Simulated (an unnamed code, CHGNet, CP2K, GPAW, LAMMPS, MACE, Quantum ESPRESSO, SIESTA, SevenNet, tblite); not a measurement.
# Water on Al(111) at 330 K (96 atoms) in other programs, against a plane-wave reference

Aim: run water on Al(111) at 330 K (96 atoms) in several programs and set results side by side. A plane-wave run serves as the reference.

Main program and level: Quantum ESPRESSO 7.5; Kohn-Sham DFT, PBE, SSSP efficiency 1.3.0 pseudopotentials, plane waves.

### Step 1. The starting structure

The cell holds 96 atoms: 36 Al, 20 O and 40 H. Its edges and angles: a = 8.591 Å, b = 9.920 Å, c = 23.017 Å, α = 90.0°, β = 90.0°, γ = 90.0°. It derives from Al (Al(111), 3 layers of 3 x 4 atoms, a = 4.05 A). 20 H2O placed at random, at 0.997 g/cm³, on a fixed slab of Al(111), 3 layers of 3 x 4 atoms, a = 4.05 Å, under 10 Å of vacuum; overlaps pushed apart, then 10 ps at 400 K with 12-6 metals of Heinz, Vaia, Farmer and Naik (J. Phys. Chem. C 112, 17281 (2008)); SPC/E water (Berendsen, Grigera and Straatsma, J. Phys. Chem. 91, 6269 (1987)). Snapshot after 20 ps at 330 K and fixed volume. Regions: solid, 36 atoms (36 Al); liquid, 60 atoms (20 O and 40 H). Vacuum lies along c.

### Step 2. Reference: Quantum ESPRESSO, plane waves

pw.in reads:

```
&control
  calculation = 'scf'
  pseudo_dir = './pseudo'
  outdir = './tmp'
  disk_io = 'none'
  tprnfor = .true.
/
&system
  ibrav = 0
  nat = 96
  ntyp = 3
  ecutwfc = 60
  ecutrho = 480
  nosym = .true.
  occupations = 'smearing'
  smearing = 'fd'
  degauss = 0.003675
/
&electrons
  conv_thr = 4.8e-07
  electron_maxstep = 100
  mixing_beta = 0.2
  mixing_mode = 'local-TF'
  diagonalization = 'david'
/
ATOMIC_SPECIES
Al 26.982 Al.upf
O 15.999 O.upf
H 1.008 H.upf
CELL_PARAMETERS angstrom
8.59135 0.00000 0.00000
0.00000 9.92043 0.00000
0.00000 0.00000 23.01741
ATOMIC_POSITIONS crystal
Al 0.16667 0.08333 0.00000
Al 0.50000 0.08333 0.00000
Al 0.83334 0.08333 0.00000
Al 0.00000 0.33333 0.00000
Al 0.33334 0.33333 0.00000
Al 0.66667 0.33333 0.00000
Al 0.16667 0.58333 0.00000
Al 0.50000 0.58333 0.00000
Al 0.83334 0.58333 0.00000
Al 0.00000 0.83333 0.00000
Al 0.33334 0.83333 0.00000
Al 0.66667 0.83333 0.00000
[... 80 atom lines left out ...]
H 0.70766 0.82295 0.39394
O 0.03849 0.98938 0.49149
H 0.04059 0.88878 0.48881
H 0.14714 0.02412 0.49581
K_POINTS gamma
```

On the command line:

```sh
$ OMP_NUM_THREADS=1 mpirun -np 4 pw.x -in pw.in > output.txt
```

Output:

```text
Program PWSCF
     gamma-point specific algorithms are used
     one sub-group per band group will be used
     scalapack distributed-memory algorithm (size of sub-group:  2*  2 procs)
     Parallelization info
     sticks:   dense  smooth     PW     G-vecs:    dense   smooth      PW
     Min        2908    1453    363               587861   207803   25976
     Max        2911    1456    364               587884   207816   25980
     Sum       11635    5817   1455              2351497   831231  103909
     bravais-lattice index     =            0
     lattice parameter (alat)  =      16.2353  a.u.
     unit-cell volume          =   13238.6885 (a.u.)^3
     number of atoms/cell      =           96
     number of atomic types    =            3
     number of electrons       =       268.00
[... lines left out ...]
     scf convergence threshold =      4.8E-07
[... lines left out ...]
     number of k points=     1  Fermi-Dirac smearing, width (Ry)=  0.0037
[... lines left out ...]
     total energy              =   -2304.02811252 Ry
[... lines left out ...]
     total energy              =   -2302.13406915 Ry
[... lines left out ...]
     total energy              =   -2302.85345434 Ry
[... lines left out ...]
     total energy              =   -2302.78985293 Ry
[... lines left out ...]
     total energy              =   -2302.78985242 Ry
     estimated scf accuracy    <       0.00000143 Ry
     iteration # 32     ecut=    60.00 Ry     beta= 0.20
     negative rho (up, down):  5.875E-04 0.000E+00
     End of self-consistent calculation
          k = 0.0000 0.0000 0.0000 ( 51955 PWs)   bands (ev):
   -21.6481 -21.5274 -21.3131 -21.1943 -21.0668 -21.0123 -20.8126 -20.7575
   -20.6673 -20.6158 -20.5690 -20.4524 -20.3003 -20.2643 -20.1969 -20.1492
   -19.8877 -19.8453 -19.8052 -19.7690  -9.6525  -9.5092  -9.4724  -9.3657
[...]
2.8106   2.8428   2.9222   2.9633   3.0228   3.1150   3.3062   3.3426
     3.3977   3.5091   3.6536   3.8765   3.9790   4.1161   4.1492   4.2020
     4.2375
     the Fermi energy is     1.3357 ev
!    total energy              =   -2302.78985296 Ry
     estimated scf accuracy    <       0.00000015 Ry
     smearing contrib. (-TS)   =      -0.00276274 Ry
     internal energy E=F+TS    =   -2302.78709022 Ry
     The total energy is F=E-TS. E is the sum of the following terms:
     one-electron contribution =   -4300.78182418 Ry
     hartree contribution      =    2239.01466472 Ry
     xc contribution           =    -268.50680053 Ry
     ewald contribution        =    1465.99626090 Ry
     one-center paw contrib.   =   -1438.50939114 Ry
     convergence has been achieved in  32 iterations
     negative rho (up, down):  5.875E-04 0.000E+00
     Forces acting on atoms (cartesian axes, Ry/au):
     atom    1 type  1   force =     0.00352853   -0.00241610    0.02034783
     atom    2 type  1   force =    -0.00253006   -0.00027530    0.01872668
     atom    3 type  1   force =    -0.00136452   -0.00458369    0.01793181
[...]
atom   95 type  3   force =     0.01263484    0.02169568    0.00349766
     atom   96 type  3   force =    -0.04261302   -0.01541199    0.00440969
     Total force =     0.278637     Total SCF correction =     0.000613
     Message from routine punch:
     Nothing written, as per user request (disk_io='none')
```

Wall time 16 min (4 MPI ranks of Arm Neoverse N1, shared host); peak memory 6.7 GiB.

Banners, paths, timers and routine set-up lines are dropped from the logs unmarked, and long logs keep their key lines alone; longer cuts are marked.

Numbers from this run:

- r.m.s. force component: 0.4222 eV/Å
- longest force: 1.465 eV/Å

### Step 3. What was run beside it

The programs:
- CHGNet: machine-learned potential, published weights.
- CP2K 2026.2: Gaussian basis with GTH pseudopotentials and a plane-wave density; labels give functional, basis (MOLOPT sets; SR short-range, UZH the newer set with its own potentials), grid cutoff/relative cutoff and solver (OT: orbital transformation; TRS4, TC2, SIGN: linear-scaling purification with its sparsity filter), or its built-in tight binding.
- GPAW 26.7.0: PAW with atomic orbitals (LCAO), plane waves or a real-space grid of spacing h.
- MACE: machine-learned potential, published weights.
- SevenNet: machine-learned potential, published weights.
- tblite 0.8.0: extended tight binding, driven from Python.

All use the same cell and atoms; the electronic-structure runs use the same k-mesh, and an electronic temperature of 580 K (0.05 eV) where levels are smeared.

Differences are against the plane-wave reference, forces as r.m.s. over components; share is that over the reference's r.m.s. force, slope the least-squares factor from reference forces to these. Total energies of different programs have different zeros and aren't compared.

```tsv
run	Δ force, r.m.s. (meV/Å)	share (%)	slope	cores	CPU time	memory (GiB)
reference	-	-	-	4	64 min	6.7
CHGNet 0.3.0 potential	185	43.8	0.682	1	-	-
CP2K PBE, DZVP-UZH, 210/50 Ry, diagonalisation (coarse)	118	27.9	0.907	2	-	-
CP2K PBE, DZVP-UZH, 600/50 Ry, diagonalisation	95.9	22.7	0.890	2	-	-
CP2K PBE, TZV2P-MOLOPT (SR for Al), 600/50 Ry, diagonalisation	23.5	5.56	0.996	2	-	-
CP2K r2SCAN, SCAN potentials, DZVP-UZH(SCAN), 600/50 Ry, diagonalisation	149	35.3	1.232	2	-	-
GPAW PBE, LCAO dzp, h 0.18 Å	321	76.0	0.570	1	-	-
GPAW PBE, LCAO dzp, h 0.18 Å, other mixer settings	321	75.9	0.570	2	-	-
GPAW PBE, LCAO sz(dzp), h 0.18 Å (coarse)	2216	525	-2.142	1	-	-
GPAW PBE, LCAO szp(dzp), h 0.18 Å (coarse)	1281	303	-0.660	1	-	-
GPAW PBE, grid h 0.2 Å	20.0	4.74	0.993	4	-	-
MACE MP-0b2 small potential	200	47.4	0.727	1	-	-
SevenNet l3i5 potential	186	44.0	0.762	1	-	-
tblite GFN1-xTB	373	88.4	0.856	1	-	-
```

Rows marked coarse were listed beforehand as settings not expected to be converged; some can still land near the reference.

CPU time is summed over cores on a shared host, where runs went side by side, so it is rough. Memory under MPI is the largest rank's times the ranks.

Runs without a result: SIESTA PBE, DZP, shift 0.01 Ry, mesh 500 Ry (cut off at its time limit); SIESTA PBE, TZP, shift 0.01 Ry, mesh 500 Ry (cut off at its time limit); SIESTA LDA, DZP, shift 0.01 Ry, mesh 500 Ry (cut off at its time limit).

Mean charges by element (e), by run and scheme:

```tsv
run	scheme	Al	O	H
CP2K PBE, DZVP-UZH, 600/50 Ry, diagonalisation	Mulliken	-0.01	-0.60	+0.30
CP2K PBE, DZVP-UZH, 600/50 Ry, diagonalisation	Hirshfeld	0.00	-0.24	+0.12
CP2K PBE, TZV2P-MOLOPT (SR for Al), 600/50 Ry, diagonalisation	Mulliken	-0.01	-0.47	+0.24
CP2K PBE, TZV2P-MOLOPT (SR for Al), 600/50 Ry, diagonalisation	Hirshfeld	0.00	-0.24	+0.12
CP2K r2SCAN, SCAN potentials, DZVP-UZH(SCAN), 600/50 Ry, diagonalisation	Mulliken	0.00	-0.38	+0.19
CP2K r2SCAN, SCAN potentials, DZVP-UZH(SCAN), 600/50 Ry, diagonalisation	Hirshfeld	0.00	-0.25	+0.13
tblite GFN1-xTB	Mulliken	0.00	-0.69	+0.35
```

Within one program, basis, potentials and functional, energies share a zero. Each run against its twin at the usual cutoff or grid and solver:

```tsv
run	twin	Δ energy (meV/atom)	Δ force, r.m.s. (meV/Å)
CP2K PBE, DZVP-UZH, 210/50 Ry, diagonalisation	DZVP-UZH, 600/50 Ry, diagonalisation	-4.11	76.4
GPAW PBE, LCAO dzp, h 0.18 Å, other mixer settings	LCAO dzp, h 0.18 Å	2.0e-4	2.08
```

### Step 4. What came out

| Property | Result |
| --- | --- |
| reference r.m.s. force component | 0.422 eV/Å |
| nearest in forces | GPAW PBE, grid h 0.2 Å, 4.7 % |
| farthest in forces | GPAW PBE, LCAO sz(dzp), h 0.18 Å (coarse), 525 % |

PBE on plane waves or a grid with other potentials, cutoffs or grids, coarse settings apart, differs from the reference by 4.7 % (GPAW PBE, grid h 0.2 Å) of the r.m.s. force; this holds the reference's own error, so differences of a few per cent don't tell which side is nearer the exact PBE result. The PBE runs in local orbitals, coarse settings apart, differ by 5.6 % (CP2K PBE, TZV2P-MOLOPT (SR for Al), 600/50 Ry, diagonalisation) to 76 % (GPAW PBE, LCAO dzp, h 0.18 Å); basis, grid and potentials can all enter. Tight binding differs by 88 % (tblite GFN1-xTB); it is another model, with fitted parameters of its own, and the xTB methods hold dispersion. Machine-learned potentials differ by 44 % (CHGNet 0.3.0 potential) to 47 % (MACE MP-0b2 small potential); they were trained on other programs' data. The reference samples few k-points for this cell, and its sampling error, which other DFT runs on the same mesh share, can be part of so large a difference. Among those trained on PBE data the slope goes as low as 0.68. Rows with another functional or a dispersion term differ by 35 % (CP2K r2SCAN, SCAN potentials, DZVP-UZH(SCAN), 600/50 Ry, diagonalisation), which mixes the change of model with differences of basis and potentials, some of them made for another functional. Runs with settings chosen to be coarse differ by 28 % (CP2K PBE, DZVP-UZH, 210/50 Ry, diagonalisation) to 525 % (GPAW PBE, LCAO sz(dzp), h 0.18 Å), their programs' other errors included. CP2K PBE, DZVP-UZH, 600/50 Ry, diagonalisation softens the forces by a factor of 0.89 while following their directions (correlation 0.976); the slopes of the 4 CP2K runs lie between 0.89 and 1.23. In CP2K PBE, DZVP-UZH, 600/50 Ry, diagonalisation the difference has nearly one length on every H (0.19 eV/Å) and points along its bond, outwards: this method prefers longer bonds, and stiff bonds to hydrogen turn a small shift into a large force. Charges hang on model, scheme and program or settings: among these rows the mean for O runs from -0.69 to -0.24 e. Periodic xTB results under one method name differ between programs and library versions. With short bonds to hydrogen, sets of potentials differ among themselves by several per cent in forces even at converged cutoffs, so the reference isn't exact here either. Machine-learned potentials mimic data converged in k, so the reference's own k-point error enters their differences. The network of contacts between molecules at the start is that of the classical potential that made the cell, and needn't be the one that DFT or experiment would give. The reference's PBE has no dispersion term, which matters for the binding between molecules or layers. The electronic-structure runs sample only Γ, in a cell whose shortest periodic width is 9 Å.

[Also dropped from logs without a mark: logging warnings of Python, and SIESTA's first energy breakdown and zero terms.]

[Logs are printed without paths, hosts, clocks, repeated set-up lines and the standing remarks that a program may print on its own settings, such as how far it seeks lower states.]

[Hosts, paths, dates, database ids (printed as entryN), source tags and the programs' standing remarks are cut or masked in the printed files.]
